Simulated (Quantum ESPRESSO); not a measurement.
# Aluminum: heat capacity C_V against temperature, fitted and tested on a withheld row

System: Aluminum, 1 Al in the cell, space group Fm-3m. Cell as run: a = 2.854, b = 2.854, c = 2.854 Å, angles 60.0, 60.0, 60.0°, 1 atoms. From the study “Aluminum (Fm-3m): electron-phonon coupling”.

Method: DFT PBE, scalar-relativistic, plane waves, PseudoDojo norm-conserving pseudopotentials (Quantum ESPRESSO 7.5). Settings shared by all rows: cutoff 40 Ry, 18×18×18 k-mesh, Marzari-Vanderbilt occupations, smearing width 0.02 Ry, 6×6×6 q-mesh, acoustic sum rule “crystal”, DOS mesh 19×19×19. These are harmonic frequencies at zero temperature: anharmonic shifts and linewidths and thermal expansion are left out.

Harmonic thermodynamic functions per atom, summed over the density of states scaled to three modes an atom; melting is ignored.

Results; the value marked ? is withheld:

```tsv
temperature (K)	heat capacity C_V (J/mol-atom/K)
0	0.00
50	3.69
100	12.75
200	20.58
300	22.84
400	23.73
500	24.15
600	?
700	24.54
800	24.63
900	24.70
1000	24.74
```

**Question.** What heat capacity C_V should the row at temperature = 600 K hold? Fit a suitable law to the other rows.

**Law.** At high temperature the harmonic heat capacity approaches 3R as C_V = 3R (1 − Θ²/20T² + b/T⁴), a parabola in 1/T², with Θ the second-moment Debye temperature. Only rows above 0.85 × 3R are used. In symbols, C_V = c0 + c1 w + c2 w², w = 10⁴/T², with heat capacity C_V in J/mol-atom/K.

**Fit.** Least squares on 7 rows gives c0 = 24.9435, c1 = -20.1517 and c2 = 11.0152.

```tsv
temperature (K)	w	computed	fit	computed − fit
300	0.11111	22.84	22.840	0.000
400	0.0625	23.73	23.727	0.003
500	0.04	24.15	24.155	-0.005
700	0.020408	24.54	24.537	0.003
800	0.015625	24.63	24.631	-0.001
900	0.012346	24.70	24.696	0.004
1000	0.01	24.74	24.743	-0.003
```

The intercept, 24.94, stands against 3R = 24.94 J/(mol K). From the linear term, Θ = √(−20 × 10⁴ c1 / c0) = 402 K.

**Prediction.** At temperature = 600 K, w = 0.027778, so the law predicts 24.392 J/mol-atom/K. The computed value is 24.39 J/mol-atom/K, within one unit of its last digit of the prediction. The row lies between fitted rows, so this is an interpolation. The miss is of the size of the rounding of the printed values.

Wall times in the study that this comes from, which may hold more runs than are used here (PBE, Al, 1 atom, k-mesh 18×18×18, cutoff 40 Ry, q-mesh 6×6×6), on shared hosts:

| program | run | hardware | wall time |
| --- | --- | --- | --- |
| Quantum ESPRESSO's ph.x | phonons by linear response | 4 MPI ranks of Intel Xeon Platinum 8488C (Sapphire Rapids) | 24 min |
| Quantum ESPRESSO's matdyn.x | phonon density of states, Eliashberg function | 1 thread of Intel Xeon Platinum 8488C (Sapphire Rapids) | 14 s |

Each time is that of one step. Some steps read the files of earlier runs, which need not all be listed here.

[Host names and launcher messages were left out of these logs when they were recorded.]

[Logs are printed without paths, hosts, clocks, repeated set-up lines and the standing remarks that a program may print on its own settings, such as how far it seeks lower states.]

[Hosts, paths, dates, database ids (printed as entryN), source tags and the programs' standing remarks are cut or masked in the printed files.]
